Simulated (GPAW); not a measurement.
# Optical spectrum of BeTe, level by level

Settings are changed, step by step, from a base run on BeTe. The cell comes from an older database entry, whose edges can differ from later determinations, mostly by under a per cent.

Calculated with GPAW 26.7.0; DFT, RPBE, plane-wave PAW (GPAW data sets), scalar-relativistic, RPA, optical limit.

Report form: the programs' logs are mostly left out.

The database entry behind the starting cell differs from later determinations by our own check (an axis about 1.5 % short against later determinations), so it need not match the best structure at ambient conditions.

### 1. Starting point

The structure is cubic, space group F-43m (No. 216). The conventional cell has a = 5.540 Å, b = 5.540 Å, c = 5.540 Å, α = 90.00°, β = 90.00°, γ = 90.00°. Te has 4 Be at 2.40 Å nearest. Nearest to Be lie 4 Te at 2.40 Å. Farther neighbours and most contacts between anions are not listed.

### 2. Ground state

The self-consistent density comes first; it also tells whether there is a gap, which decides the occupations and the need for a Drude term.

This step: DFT, RPBE, plane-wave PAW (GPAW data sets), scalar-relativistic, ground state (GPAW 26.7.0).

gs.py

```python
from ase import Atoms
from ase.dft.bandgap import bandgap
from gpaw import GPAW, PW, FermiDirac

atoms = Atoms(['Te', 'Be'],
              cell=[[0.00000000, 2.77000000, 2.77000000],
                    [2.77000000, 0.00000000, 2.77000000],
                    [2.77000000, 2.77000000, 0.00000000]],
              scaled_positions=[[0.75000000, 0.75000000, 0.75000000],
                                [0.00000000, 0.00000000, 0.00000000]],
              pbc=[True, True, True])
atoms.calc = GPAW(mode=PW(400), xc='RPBE', kpts={'size': (7, 7, 7), 'gamma': True},
                  occupations=FermiDirac(0.05), maxiter=150, txt='gs.txt')
print('energy (eV)', atoms.get_potential_energy())
print('Fermi level (eV)', atoms.calc.get_fermi_level())
print('valence electrons', atoms.calc.get_number_of_electrons())
print('gap (eV)', bandgap(atoms.calc, output=None)[0])
print('direct gap (eV)', bandgap(atoms.calc, direct=True, output=None)[0])
atoms.calc.write('gs.gpw')
```

On the command line:

```
> OMP_NUM_THREADS=1 python gs.py
```

Wall time 3 s (1 thread of Arm Neoverse V2, shared host); peak memory 0.12 GiB.

Read-outs, printed or worked out from the files:

| Quantity | Value |
| --- | --- |
| energy | -6.940 eV |
| Fermi energy | 6.609 eV |
| gap on the k-mesh | 1.995 eV |
| direct gap on the mesh | 3.606 eV |
| electrons | 8 |

There is a gap, 2.00 eV on this mesh (points off the mesh can give less), so no carriers' term is needed.

### 3. Bands for the response

The response needs many more empty bands than the density does.

This step: DFT, RPBE, plane-wave PAW (GPAW data sets), scalar-relativistic, bands at fixed density (GPAW 26.7.0).

nscf.py

```python
from ase.dft.bandgap import bandgap
from gpaw import GPAW, FermiDirac

calc = GPAW('gs.gpw').fixed_density(kpts={'size': (16, 16, 16), 'gamma': True}, nbands=22, convergence={'bands': 16},
                                    occupations=FermiDirac(0.001), txt='nscf.txt')
print('gap (eV)', bandgap(calc, output=None)[0])
print('direct gap (eV)', bandgap(calc, direct=True, output=None)[0])
calc.write('full.gpw', mode='all')
```

On the command line:

```
> OMP_NUM_THREADS=1 python nscf.py
```

The job ended after 30 s (1 thread; peak memory 0.19 GiB).

Numbers from this step:

| Quantity | Value |
| --- | --- |
| gap on the k-mesh | 1.940 eV |

### 4. Dielectric function, RPA

Local fields let the induced charge screen the field inside the cell, which as a rule lowers ε, most along directions where the density is uneven.

This step: DFT, RPBE, plane-wave PAW (GPAW data sets), scalar-relativistic, RPA, optical limit (GPAW 26.7.0).

df.py

```python
from gpaw.response.df import DielectricFunction

df = DielectricFunction('full.gpw', frequencies={'type': 'nonlinear', 'domega0': 0.03, 'omega2': 8},
                        ecut=50,
                        eta=0.1,
                        nbands=16,
                        txt='df.txt')
for direction in ['x']:
    df.get_dielectric_function(xc='RPA', direction=direction, filename=f'df_{direction}.csv')
```

On the command line:

```
> OMP_NUM_THREADS=1 python df.py
```

Wall time 4.5 s (1 thread); peak memory 0.19 GiB.

This step gave:

* electronic dielectric constant ε∞, mean over x, y and z (by symmetry where fewer were run): 6.903
* main peak of Im epsilon, first axis: 5.529 eV

The Im ε, E ∥ x has structure finer than the step of the table below, so its rows give means over 0.5 eV, whole bins alone (the curve runs from 0 to 15.0 eV). Peaks (eV: height): 5.17: 22.6, 5.51: 23.1.

Values under the direct gap are tails of Lorentzian lines. Im ε, E ∥ x against photon energy; means over each step:

| photon energy (eV) | Im ε, E ∥ x |
| --- | --- |
| 0.5 | 0.0198 |
| 1.0 | 0.0421 |
| 1.5 | 0.0704 |
| 2.0 | 0.111 |
| 2.5 | 0.178 |
| 3.0 | 0.323 |
| 3.5 | 1.13 |
| 4.0 | 4.76 |
| 4.5 | 9.69 |
| 5.0 | 18.0 |
| 5.5 | 18.7 |
| 6.0 | 10.6 |
| 6.5 | 10.1 |
| 7.0 | 6.58 |
| 7.5 | 4.16 |
| 8.0 | 4.06 |
| 8.5 | 3.20 |
| 9.0 | 2.34 |
| 9.5 | 2.23 |
| 10.0 | 1.95 |
| 10.5 | 1.67 |
| 11.0 | 1.29 |
| 11.5 | 1.32 |
| 12.0 | 0.983 |
| 12.5 | 0.980 |
| 13.0 | 0.808 |
| 13.5 | 0.689 |
| 14.0 | 0.723 |
| 14.5 | 0.573 |

### 5. Broadening, 0.5 eV

Only the lines' width or shape changes, not the transitions.

df.py: that of step 4 with these lines changed.

```diff
@@ -4,3 +4,3 @@
                         ecut=50,
-                        eta=0.1,
+                        eta=0.5,
                         nbands=16,
```

On the command line:

```
> OMP_NUM_THREADS=1 python df.py
```

It took 4.5 s on 1 thread; peak memory 0.19 GiB.

This step gave:

| Item | Value |
| --- | --- |
| electronic dielectric constant ε∞, mean over x, y and z (by symmetry where fewer were run) | 6.857 |
| main peak of Im epsilon, first axis | 5.322 eV |

The Im ε has structure finer than the step of the table below, so its rows give means over 0.5 eV, whole bins alone (the curve runs from 0 to 15.0 eV). Peaks (eV: height): base run 5.17: 22.6, 5.51: 23.1; broadening, 0.5 eV 5.32: 13.6.

The runs together. Im ε against photon energy; means over each step:

| photon energy (eV) | base run | broadening, 0.5 eV |
| --- | --- | --- |
| 0.5 | 0.0198 | 0.0972 |
| 1.0 | 0.0421 | 0.206 |
| 1.5 | 0.0704 | 0.343 |
| 2.0 | 0.111 | 0.535 |
| 2.5 | 0.178 | 0.843 |
| 3.0 | 0.323 | 1.43 |
| 3.5 | 1.13 | 2.74 |
| 4.0 | 4.76 | 5.31 |
| 4.5 | 9.69 | 8.87 |
| 5.0 | 18.0 | 12.5 |
| 5.5 | 18.7 | 13.1 |
| 6.0 | 10.6 | 10.6 |
| 6.5 | 10.1 | 8.63 |
| 7.0 | 6.58 | 6.66 |
| 7.5 | 4.16 | 5.00 |
| 8.0 | 4.06 | 4.09 |
| 8.5 | 3.20 | 3.38 |
| 9.0 | 2.34 | 2.76 |
| 9.5 | 2.23 | 2.37 |
| 10.0 | 1.95 | 2.07 |
| 10.5 | 1.67 | 1.78 |
| 11.0 | 1.29 | 1.52 |
| 11.5 | 1.32 | 1.35 |
| 12.0 | 0.983 | 1.17 |
| 12.5 | 0.980 | 1.04 |
| 13.0 | 0.808 | 0.918 |
| 13.5 | 0.689 | 0.814 |
| 14.0 | 0.723 | 0.751 |
| 14.5 | 0.573 | 0.674 |

ε∞ goes from 6.90 to 6.86 and the main peak goes from 5.53 to 5.32 eV, at about the same cost with the bands' step included (this step alone took 4.5 s, against 4.5 s).

### 6. Long-range kernel, α = 0.8 with scissors of 1 eV

The long-range kernel −α/q² adds an attraction of electron and hole with one typed parameter; it suits continuum excitons, not bound series.

This step: DFT, RPBE, plane-wave PAW (GPAW data sets), scalar-relativistic, linear-response TDDFT with the long-range kernel, α = 0.8, optical limit (GPAW 26.7.0).

df.py

```python
from gpaw.response.df import DielectricFunction

df = DielectricFunction('full.gpw', frequencies={'type': 'nonlinear', 'domega0': 0.03, 'omega2': 8},
                        ecut=50,
                        eta=0.1,
                        nbands=16,
                        eshift=1,
                        txt='df.txt')
for direction in ['x']:
    df.get_dielectric_function(xc='LR0.8', direction=direction, filename=f'df_{direction}.csv')
```

On the command line:

```
> OMP_NUM_THREADS=1 python df.py
```

It took 4.5 s on 1 thread; peak memory 0.19 GiB.

This step gave:

- electronic dielectric constant ε∞, mean over x, y and z (by symmetry where fewer were run): 8.533
- main peak of Im epsilon, first axis: 4.960 eV

The Im ε has structure finer than the step of the table below, so its rows give means over 0.5 eV, whole bins alone (the curve runs from 0 to 15.0 eV). Peaks (eV: height): base run 5.17: 22.6, 5.51: 23.1; long-range kernel, α = 0.8 with scissors of 1 eV 4.98: 42.6.

The runs together. Table of Im ε by photon energy; means over each step:

| photon energy (eV) | base run | long-range kernel, α = 0.8 with scissors of 1 eV |
| --- | --- | --- |
| 0.5 | 0.0198 | 0.0259 |
| 1.0 | 0.0421 | 0.0549 |
| 1.5 | 0.0704 | 0.0911 |
| 2.0 | 0.111 | 0.141 |
| 2.5 | 0.178 | 0.219 |
| 3.0 | 0.323 | 0.358 |
| 3.5 | 1.13 | 0.659 |
| 4.0 | 4.76 | 1.64 |
| 4.5 | 9.69 | 14.5 |
| 5.0 | 18.0 | 39.1 |
| 5.5 | 18.7 | 24.7 |
| 6.0 | 10.6 | 12.8 |
| 6.5 | 10.1 | 7.25 |
| 7.0 | 6.58 | 4.97 |
| 7.5 | 4.16 | 4.95 |
| 8.0 | 4.06 | 3.16 |
| 8.5 | 3.20 | 2.33 |
| 9.0 | 2.34 | 2.52 |
| 9.5 | 2.23 | 2.03 |
| 10.0 | 1.95 | 1.55 |
| 10.5 | 1.67 | 1.58 |
| 11.0 | 1.29 | 1.42 |
| 11.5 | 1.32 | 1.22 |
| 12.0 | 0.983 | 0.980 |
| 12.5 | 0.980 | 1.03 |
| 13.0 | 0.808 | 0.770 |
| 13.5 | 0.689 | 0.793 |
| 14.0 | 0.723 | 0.654 |
| 14.5 | 0.573 | 0.577 |

ε∞ goes from 6.90 to 8.53 and the main peak, at 5.53 eV before, now lies at 4.96 eV, at about the same cost with the bands' step included (this step alone took 4.5 s, against 4.5 s). Kernel and scissors change together here, so their effects are mixed.

### 7. Local-field cutoff, 100 eV

Local fields come from the short-wavelength part of the response; the cutoff sets how many plane waves describe it.

This step: DFT, RPBE, plane-wave PAW (GPAW data sets), scalar-relativistic, RPA, optical limit (GPAW 26.7.0).

df.py

```python
from gpaw.response.df import DielectricFunction

df = DielectricFunction('full.gpw', frequencies={'type': 'nonlinear', 'domega0': 0.03, 'omega2': 8},
                        ecut=100,
                        eta=0.1,
                        nbands=16,
                        txt='df.txt')
for direction in ['x']:
    df.get_dielectric_function(xc='RPA', direction=direction, filename=f'df_{direction}.csv')
```

On the command line:

```
> OMP_NUM_THREADS=1 python df.py
```

The job ended after 7.1 s (1 thread; peak memory 0.42 GiB).

Read-outs, printed or worked out from the files:

- electronic dielectric constant ε∞, mean over x, y and z (by symmetry where fewer were run): 6.734
- main peak of Im epsilon, first axis: 5.542 eV

The Im ε has structure finer than the step of the table below, so its rows give means over 0.5 eV, whole bins alone (the curve runs from 0 to 15.0 eV). Peaks (eV: height): base run 5.17: 22.6, 5.51: 23.1; local-field cutoff, 100 eV 5.17: 21.4, 5.56: 22.4.

The runs together. The Im ε by photon energy; means over each step:

| photon energy (eV) | base run | local-field cutoff, 100 eV |
| --- | --- | --- |
| 0.5 | 0.0198 | 0.0188 |
| 1.0 | 0.0421 | 0.0400 |
| 1.5 | 0.0704 | 0.0667 |
| 2.0 | 0.111 | 0.105 |
| 2.5 | 0.178 | 0.168 |
| 3.0 | 0.323 | 0.302 |
| 3.5 | 1.13 | 1.04 |
| 4.0 | 4.76 | 4.34 |
| 4.5 | 9.69 | 8.76 |
| 5.0 | 18.0 | 16.6 |
| 5.5 | 18.7 | 18.3 |
| 6.0 | 10.6 | 10.7 |
| 6.5 | 10.1 | 10.2 |
| 7.0 | 6.58 | 6.86 |
| 7.5 | 4.16 | 4.31 |
| 8.0 | 4.06 | 4.19 |
| 8.5 | 3.20 | 3.35 |
| 9.0 | 2.34 | 2.44 |
| 9.5 | 2.23 | 2.30 |
| 10.0 | 1.95 | 2.02 |
| 10.5 | 1.67 | 1.73 |
| 11.0 | 1.29 | 1.33 |
| 11.5 | 1.32 | 1.37 |
| 12.0 | 0.983 | 1.03 |
| 12.5 | 0.980 | 1.02 |
| 13.0 | 0.808 | 0.838 |
| 13.5 | 0.689 | 0.709 |
| 14.0 | 0.723 | 0.748 |
| 14.5 | 0.573 | 0.590 |

ε∞ goes from 6.90 to 6.73 and the main peak goes from 5.53 to 5.54 eV, at about the same cost with the bands' step included (this step alone took 7.1 s, against 4.5 s).

### 8. Coarser mesh, 8×8×8

A change of the response mesh tests the sum over the zone.

This step: DFT, RPBE, plane-wave PAW (GPAW data sets), scalar-relativistic, bands at fixed density (GPAW 26.7.0).

nscf.py: that of step 3 with these lines changed.

```diff
@@ -3,3 +3,3 @@
 
-calc = GPAW('gs.gpw').fixed_density(kpts={'size': (16, 16, 16), 'gamma': True}, nbands=22, convergence={'bands': 16},
+calc = GPAW('gs.gpw').fixed_density(kpts={'size': (8, 8, 8), 'gamma': True}, nbands=22, convergence={'bands': 16},
                                     occupations=FermiDirac(0.001), txt='nscf.txt')
```

On the command line:

```
> OMP_NUM_THREADS=1 python nscf.py
```

Wall time 6.5 s (1 thread); peak memory 0.14 GiB.

Against step 3 (now k-mesh 8×8×8), the gap on the k-mesh stays at 1.94 eV.

### 9. Dielectric function on the coarser mesh, 8×8×8

This step: DFT, RPBE, plane-wave PAW (GPAW data sets), scalar-relativistic, RPA, optical limit (GPAW 26.7.0).

df.py: that of step 7 with these lines changed.

```diff
@@ -3,3 +3,3 @@
 df = DielectricFunction('full.gpw', frequencies={'type': 'nonlinear', 'domega0': 0.03, 'omega2': 8},
-                        ecut=100,
+                        ecut=50,
                         eta=0.1,
```

On the command line:

```
> OMP_NUM_THREADS=1 python df.py
```

It took 2 s on 1 thread; peak memory 0.18 GiB.

This step gave:

```
electronic dielectric constant ε∞, mean over x, y and z (by symmetry where fewer were run) : 7.019
```

The sum runs over mesh points 0.25 Å⁻¹ apart with no interpolation, so peaks are partly noise of the mesh and static values carry its error.

The Im ε has structure finer than the step of the table below, so its rows give means over 0.5 eV, whole bins alone (the curve runs from 0 to 15.0 eV). Peaks (eV: height): base run 5.17: 22.6, 5.51: 23.1; dielectric function on the coarser mesh, 8×8×8 5.17: 31.7, 5.82: 11.2, 6.71: 13.9.

The runs together. Table of Im ε by photon energy; means over each step:

| photon energy (eV) | base run | dielectric function on the coarser mesh, 8×8×8 |
| --- | --- | --- |
| 0.5 | 0.0198 | 0.0209 |
| 1.0 | 0.0421 | 0.0445 |
| 1.5 | 0.0704 | 0.0747 |
| 2.0 | 0.111 | 0.119 |
| 2.5 | 0.178 | 0.194 |
| 3.0 | 0.323 | 0.367 |
| 3.5 | 1.13 | 1.39 |
| 4.0 | 4.76 | 5.78 |
| 4.5 | 9.69 | 11.5 |
| 5.0 | 18.0 | 21.0 |
| 5.5 | 18.7 | 10.9 |
| 6.0 | 10.6 | 9.04 |
| 6.5 | 10.1 | 12.3 |
| 7.0 | 6.58 | 10.6 |
| 7.5 | 4.16 | 4.72 |
| 8.0 | 4.06 | 2.35 |
| 8.5 | 3.20 | 1.64 |
| 9.0 | 2.34 | 2.40 |
| 9.5 | 2.23 | 2.61 |
| 10.0 | 1.95 | 2.40 |
| 10.5 | 1.67 | 1.76 |
| 11.0 | 1.29 | 1.25 |
| 11.5 | 1.32 | 1.22 |
| 12.0 | 0.983 | 1.22 |
| 12.5 | 0.980 | 0.709 |
| 13.0 | 0.808 | 0.741 |
| 13.5 | 0.689 | 0.814 |
| 14.0 | 0.723 | 0.648 |
| 14.5 | 0.573 | 0.548 |

ε∞ goes from 6.90 to 7.02, in 25 % of the base run's time with the bands' step included (this step alone took 2 s, against 4.5 s).

### 10. The ladder

Times include the step that made the bands; memory is that of the last step alone.

Times are for 1 thread of Arm Neoverse V2, shared host. The series side by side:

| no. | run | electronic dielectric constant ε∞, mean over x, y and z (by symmetry where fewer were run) | time | memory (GiB) |
| --- | --- | --- | --- | --- |
| 1 | dielectric function, RPA | 6.903 | 35 s | 0.19 |
| 2 | broadening, 0.5 eV | 6.857 | 35 s | 0.19 |
| 3 | long-range kernel, α = 0.8 with scissors of 1 eV | 8.533 | 35 s | 0.19 |
| 4 | local-field cutoff, 100 eV | 6.734 | 37 s | 0.42 |
| 5 | dielectric function on the coarser mesh, 8×8×8 (k not converged) | 7.019 | 8.5 s | 0.18 |

### 11. Outcome

```yaml
electronic_dielectric_constant_eps_infinity_mean_over_x_y_and_z_by_symmetry_where_fewer_were_run_rpa: 6.90
main_peak_of_im_epsilon_first_axis: 5.53 eV
```

In words: ε∞ moves most in “long-range kernel, α = 0.8 with scissors of 1 eV” (+24 %), “local-field cutoff, 100 eV” (-2 %) and “dielectric function on the coarser mesh, 8×8×8” (+2 %). It changes by under 1 % in “broadening, 0.5 eV”. On the mesh the gap is 1.94 eV and the least direct gap 3.61 eV, so on this mesh the band edges lie at different points. Across the runs of step 10 the electronic dielectric constant ε∞, mean over x, y and z (by symmetry where fewer were run) runs from 6.73 (local-field cutoff, 100 eV) to 8.53 (long-range kernel, α = 0.8 with scissors of 1 eV), while the wall time spans a factor of 4.4. In the base spectrum excitons and phonon-assisted transitions are missing; RPBE gaps are as a rule too small, which pulls the onset down and ε∞ up. Long-range and bootstrap kernels model the attraction of electron and hole only roughly. Spin-orbit coupling is left out although heavy atoms are present. The sum runs over mesh points, so small or evenly spaced maxima can still be ripples of the mesh. Besides steps told in other documents, this task had 2 runs with a known fault of program or setting; those not told in a step above aren't shown.

[Machine, clock and banner lines and Python warnings are left out of the logs.]

[Logs are printed without paths, hosts, clocks, repeated set-up lines and the standing remarks that a program may print on its own settings, such as how far it seeks lower states.]

[Hosts, paths, dates, database ids (printed as entryN), source tags and the programs' standing remarks are cut or masked in the printed files.]
